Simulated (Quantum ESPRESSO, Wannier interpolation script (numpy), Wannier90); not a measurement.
# HfN: intrinsic spin Hall effect, part 2 of 2

How well does HfN turn a charge current into a spin current?

Quantum ESPRESSO and Wannier90; PBE, plane waves, spinors with spin–orbit coupling; Wannier interpolation.

So far. Step 2 (SCF on spinors): The run, held to time reversal, converged; its Fermi energy lies at 18.84 eV on this program's zero.

The database entry behind the starting cell differs from later determinations by our own check (about 0.3 % short), so it need not match the best structure at ambient conditions.

### 7. Check of the interpolation

Level of this step: PBE plane-wave DFT on spinors with spin-orbit coupling, PseudoDojo norm-conserving fully relativistic potentials; Wannier interpolation (Wannier90).

Before any sum the model is held against the path.

w.win

```
(the same file with)
geninterp = true
```

Command:

```console
> OMP_NUM_THREADS=1 postw90.x w > geninterp.out
```

Output:

```text
[excerpt: banners, tables of k-points and intermediate centres left out]
                                    SYSTEM
                                    ------
                              Lattice Vectors (Ang)
                    a_1     0.000000   2.256000   2.256000
                    a_2     2.256000   0.000000   2.256000
                    a_3     2.256000   2.256000   0.000000
                   Unit Cell Volume:      22.96399  (Ang^3)
                        Reciprocal-Space Vectors (Ang^-1)
                    b_1    -1.392550   1.392550   1.392550
                    b_2     1.392550  -1.392550   1.392550
                    b_3     1.392550   1.392550  -1.392550
 *----------------------------------------------------------------------------*
 |   Site       Fractional Coordinate          Cartesian Coordinate (Ang)     |
 +----------------------------------------------------------------------------+
 | hf   1   0.00000   0.00000   0.00000   |    0.00000   0.00000   0.00000    |
 | n    1   0.50000   0.50000   0.50000   |    2.25600   2.25600   2.25600    |
 *----------------------------------------------------------------------------*
 *-------------------------------- POSTW90 -----------------------------------*
 |  Number of Wannier Functions               :                20             |
 |  Number of electrons per state             :                 1             |
 |  Scissor shift applied to conduction bands :             0.000             |
 |  Number of valence bands                   :       not defined             |
 |  Fermi energy (eV)                         :             0.000             |
 |  Output verbosity (1=low, 5=high)          :                 1             |
 |  Timing Level (1=low, 5=high)              :                 1             |
[... cut ...]
 |  Global interpolation k-points defined     :                 F             |
 *----------------------------------------------------------------------------*
 *----------------------------------------------------------------------------*
 *------------------------Generic Band Interpolation--------------------------*
 |  Compute Properties at given k-points      :                 T             |
 |  Calculate band gradients                  :                 F             |
 |  Write data into a single file             :                 T             |
 *----------------------------------------------------------------------------*
 *---------------------------------- K-MESH ----------------------------------*
 +----------------------------------------------------------------------------+
 |                    Distance to Nearest-Neighbour Shells                    |
 |                    ------------------------------------                    |
 |          Shell             Distance (Ang^-1)          Multiplicity         |
 |          -----             -----------------          ------------         |
 +----------------------------------------------------------------------------+
 | The b-vectors are chosen automatically                                     |
 | The following shells are used:                       1                     |
 +----------------------------------------------------------------------------+
 |                        Shell   # Nearest-Neighbours                        |
 |                        -----   --------------------                        |
 |                          1               8                                 |
 +----------------------------------------------------------------------------+
 | Completeness relation is fully satisfied [Eq. (B1), PRB 56, 12847 (1997)]  |
 +----------------------------------------------------------------------------+
 |                  b_k Vectors (Ang^-1) and Weights (Ang^2)                  |
 |                  ----------------------------------------                  |
 |            No.         b_k(x)      b_k(y)      b_k(z)        w_b           |
 |            ---        --------------------------------     --------        |
 +----------------------------------------------------------------------------+
 |                           b_k Directions (Ang^-1)                          |
 |                           -----------------------                          |
 |            No.           x           y           z                         |
 |            ---        --------------------------------                     |
 +----------------------------------------------------------------------------+
 Reading restart information from file w.chk :
 written on   at 23:59:59 ... done
 *---------------------------------------------------------------------------*
 |                      Generic Band Interpolation routines                  |
 *---------------------------------------------------------------------------*
 |                                All done.                                  |
 *---------------------------------------------------------------------------*
 *===========================================================================*
 *===========================================================================*
 All done: postw90 exiting
```

Wannier model against the run's bands. The electronic bands at the labelled points (eV, zero at the Fermi level; # counts the bands kept):

```
  point     #7     #8     #9    #10    #11    #12   #13   #14
      Γ  -0.45  -0.45  -0.45  -0.45  -0.14  -0.14  1.82  1.82
halfway  -2.40  -2.40   2.99   2.99   3.28   3.28  3.66  3.66
      X  -3.49  -3.49   4.15   4.15   5.10   5.10  5.65  5.65
halfway  -2.46  -2.46   4.90   4.90   4.96   4.96  5.48  5.48
      U  -0.87  -0.87   4.18   4.18   4.72   4.72  6.43  6.43
halfway   1.27   1.27   1.59   1.59   5.20   5.20  6.32  6.32
      K  -0.87  -0.87   4.18   4.18   4.72   4.72  6.43  6.43
halfway   0.89   0.89   1.16   1.16   3.23   3.23  3.75  3.75
      Γ  -0.45  -0.45  -0.45  -0.45  -0.14  -0.14  1.82  1.82
halfway   0.80   0.80   1.43   1.43   1.58   1.58  5.44  5.44
      L   3.26   3.26   3.58   3.58   3.82   3.82  8.82  8.82
```

The same for DFT:

```
point     #7     #8     #9    #10    #11    #12   #13   #14
    Γ  -0.45  -0.45  -0.45  -0.45  -0.14  -0.14  1.82  1.82
    X  -3.50  -3.50   4.14   4.14   5.21   5.21  5.80  5.80
    U  -0.84  -0.84   3.86   3.86   4.50   4.50  6.13  6.13
    K  -0.84  -0.84   3.86   3.86   4.50   4.50  6.13  6.13
    Γ  -0.45  -0.45  -0.45  -0.45  -0.14  -0.14  1.82  1.82
    L   3.23   3.23   3.65   3.65   3.88   3.88  4.39  4.39
```

This step gave:

```
miss along the path near the Fermi energy, r.m.s.  : 0.0757 eV
miss along the path near the Fermi energy, largest : 0.5291 eV
```

### 8. Berry-phase sums

The spin Berry curvature peaks sharply where spin–orbit coupling splits states near the Fermi energy, so the sum is repeated on finer meshes, and a temperature smooths the occupation step.

A script takes Wannier90's subspace and gauge as they are, with no iterations of its own, and reads the exact spin matrices. Pairs of states closer than 0.02 eV are damped in the spin and orbital sums (the key broadening serves the optics alone). Meshes are rounded to multiples of the Wannier mesh, and the results are averaged over the point group, which imposes its zeros and equalities. 

berry.in

```
seed = w
model = wannier90
reduce_mesh = true
fermi_energy = 18.83740
temperature = 300
threads = 4
electrons = 9
meshes = 40 40 40  80 80 80  120 120 120
outer_window = 1.12 42.12
frozen_window = 1.12 20.78
broadening = 0.05
```

Command:

```console
> python berry.py berry.in
```

Output:

```text
Wannier interpolation of Berry-phase quantities

 bands 32, functions 20, k-points 125 (5 5 5), neighbours 8
 states in the outer window: 22 to 30; frozen: 8 to 16
 subspace: Omega_I = 22.0193 A^2 [...]; least singular value of the projections 2.11e-01; [...]; share on the trial orbitals 0.9815
 total spread 25.5777 A^2
   n      centre (A)                     spread (A^2)
   1    0.0000    0.0000    0.0000     2.4646
   2    0.0000    0.0000    0.0000     2.4646
   3    0.0000    0.0000    0.0000     1.1173
   4    0.0000    0.0000    0.0000     1.1173
   5    0.0000    0.0000    0.0000     1.6060
   6    0.0000    0.0000    0.0000     1.6060
[...]
sums are averaged over 96 operations of the point group (48 with time reversal)
 Fermi level of the model for 9 electrons at 300 K: 18.8495 eV (+12 meV from the typed one)
 model ready after 3 s

 anomalous Hall conductivity at the Fermi level (S/cm)
   mesh            T = 0: yz          zx          xy    |  T: yz          zx          xy       seconds   points summed
   40   40   40          0.0         0.0         0.0  |         0.0         0.0         0.0      13.6     64000
   80   80   80          0.0         0.0         0.0  |         0.0         0.0         0.0       4.1     18125
  120  120  120          0.0         0.0         0.0  |         0.0         0.0         0.0      11.3     51625
 mesh 40 40 40: spin Hall z:xy x:yz y:zx    -161.4    -161.4    -161.4; orbital     449.4     449.4     449.4; Nernst   0.000   0.000   0.000
 mesh 80 80 80: spin Hall z:xy x:yz y:zx    -171.4    -171.4    -171.4; orbital     453.5     453.5     453.5; Nernst   0.000   0.000   0.000
 mesh 120 120 120: spin Hall z:xy x:yz y:zx    -165.8    -165.8    -165.8; orbital     450.8     450.8     450.8; Nernst   0.000   0.000   0.000
 largest part removed by the averaging on the shifted mesh 40 40 40 (noise of model and mesh): ahc 0, shc 13, ohc 4

 at the Fermi level, T = 300 K: states below 9.000, density of states 0.561 /eV a cell
[...]
plasma energies xx yy zz (eV):    9.414    9.414    9.414
[...]
spin Hall conductivity ((hbar/e) S/cm); rows current, columns field
   x         0.0        0.0        0.0
             0.0        0.0     -165.8
             0.0      165.8        0.0
   y         0.0        0.0      165.8
             0.0        0.0        0.0
          -165.8        0.0        0.0
   z         0.0     -165.8        0.0
           165.8        0.0        0.0
             0.0        0.0        0.0
 orbital (atom-centred) Hall conductivity ((hbar/e) S/cm); rows current, columns field
   x         0.0        0.0        0.0
             0.0        0.0      450.8
             0.0     -450.8        0.0
   y         0.0        0.0     -450.8
             0.0        0.0        0.0
           450.8        0.0        0.0
   z         0.0      450.8        0.0
          -450.8        0.0        0.0
             0.0        0.0        0.0
[...]
done after 32 s
```

Elapsed: 33 s, on 4 threads; peak memory 0.24 GiB; 2.1 min of CPU time.

The model misses the run's bands near the Fermi energy by more than 50 meV r.m.s. or 400 meV, so its sums are not taken as properties.

Numbers from this step:

| Quantity | Value |
| --- | --- |
| least singular value of the projections | 0.2115 |
| miss along the path near the Fermi energy, r.m.s. | 0.0757 eV |
| miss along the path near the Fermi energy, largest | 0.5291 eV |

### 9. Spin Hall conductivity by postw90

postw90 gives one component by its own formula, as a check of size and sign.

w.win

```
(the same file with)
berry = true
berry_task = shc
shc_method = qiao
berry_kmesh = 25 25 25
shc_alpha = 1
shc_beta = 2
shc_gamma = 3
kubo_adpt_smr = false
kubo_smr_fixed_en_width = 0.1
fermi_energy_min = 17.8374
fermi_energy_max = 19.8374
fermi_energy_step = 0.1
```

Command:

```console
> OMP_NUM_THREADS=1 mpirun -n 4 postw90.x w > shc.out
```

Output:

```text
[excerpt: banners, tables of k-points and intermediate centres left out]
                                    SYSTEM
                                    ------
                              Lattice Vectors (Ang)
                    a_1     0.000000   2.256000   2.256000
                    a_2     2.256000   0.000000   2.256000
                    a_3     2.256000   2.256000   0.000000
                   Unit Cell Volume:      22.96399  (Ang^3)
                        Reciprocal-Space Vectors (Ang^-1)
                    b_1    -1.392550   1.392550   1.392550
                    b_2     1.392550  -1.392550   1.392550
                    b_3     1.392550   1.392550  -1.392550
 *----------------------------------------------------------------------------*
 |   Site       Fractional Coordinate          Cartesian Coordinate (Ang)     |
 +----------------------------------------------------------------------------+
 | hf   1   0.00000   0.00000   0.00000   |    0.00000   0.00000   0.00000    |
 | n    1   0.50000   0.50000   0.50000   |    2.25600   2.25600   2.25600    |
 *----------------------------------------------------------------------------*
 *-------------------------------- POSTW90 -----------------------------------*
 |  Number of Wannier Functions               :                20             |
 |  Number of electrons per state             :                 1             |
 |  Scissor shift applied to conduction bands :             0.000             |
 |  Number of valence bands                   :       not defined             |
 |  Fermi energy     :      21 steps from   17.837 to   19.837 eV             |
 |  Output verbosity (1=low, 5=high)          :                 1             |
 |  Timing Level (1=low, 5=high)              :                 1             |
[... cut ...]
 +----------------------------------------------------------------------------+
 | Completeness relation is fully satisfied [Eq. (B1), PRB 56, 12847 (1997)]  |
 +----------------------------------------------------------------------------+
 |                  b_k Vectors (Ang^-1) and Weights (Ang^2)                  |
 |                  ----------------------------------------                  |
 |            No.         b_k(x)      b_k(y)      b_k(z)        w_b           |
 |            ---        --------------------------------     --------        |
 +----------------------------------------------------------------------------+
 |                           b_k Directions (Ang^-1)                          |
 |                           -----------------------                          |
 |            No.           x           y           z                         |
 |            ---        --------------------------------                     |
 +----------------------------------------------------------------------------+
 Reading restart information from file w.chk :
 written on   at 23:59:59 ... done
 Reading overlaps from w.mmn in get_AA_R
 Reading spin matrices from w.spn in get_SS_R : Created
 Reading spin matrices from w.spn in get_SHC_R : Created
 Reading overlaps from w.mmn in get_SHC_R
 Properties calculated in module  b e r r y
   * Spin Hall Conductivity
     Qiao's SHC (Phys.Rev.B 98.214402)
     Fermi energy scan
 Calculation started
 Interpolation grid: 25 25 25
 Using fixed smearing
       fixed smearing width    0.100 eV
 Output data files related to Spin Hall conductivity:
   * w-shc-fermiscan.dat
 All done: postw90 exiting
```

T = 0 K, mesh [25, 25, 25]. The spin Hall conductivity, z:xy by shift of the Fermi energy, zero at the Fermi energy typed for the model:

```
shift of the Fermi energy (eV)  spin Hall conductivity, z:xy ((hbar/e) S/cm)
                        -1.000                                            -9
                        -0.900                                          -9.7
                        -0.800                                         -10.3
                        -0.700                                         -10.3
                        -0.600                                         -10.5
                        -0.500                                         -14.1
                        -0.400                                         -19.2
                        -0.300                                         -63.7
                        -0.200                                         -66.8
                        -0.100                                          -115
                         0.000                                          -171
                         0.100                                          -142
                         0.200                                          -221
                         0.300                                          -278
                         0.400                                          -189
                         0.500                                         -83.8
                         0.600                                          -155
                         0.700                                          -104
                         0.800                                         -50.6
                         0.900                                           -18
                         1.000                                         -81.4
```

The scan is centred on the Fermi energy typed for the model. At zero temperature and on this coarse mesh it is a rough check.

### 10. Results

- Hall conductivities: none obtained

No Hall value is taken from this chain: the model missed its limits, as told above.

[Logs and program files are shortened in this print: banners, set-up blocks, solver, clock and traceback lines can be left out without a mark of their own.]

[Logs are printed without paths, hosts, clocks, repeated set-up lines and the standing remarks that a program may print on its own settings, such as how far it seeks lower states.]

[Hosts, paths, dates, database ids (printed as entryN), source tags and the programs' standing remarks are cut or masked in the printed files.]

[Where a cell is said to come from a database of computed structures, the database is the Materials Project.]

[Lattice constants of own cells that a recipe calls measured were typed without a cited source.]

[This study's Quantum ESPRESSO runs used version 7.5.]
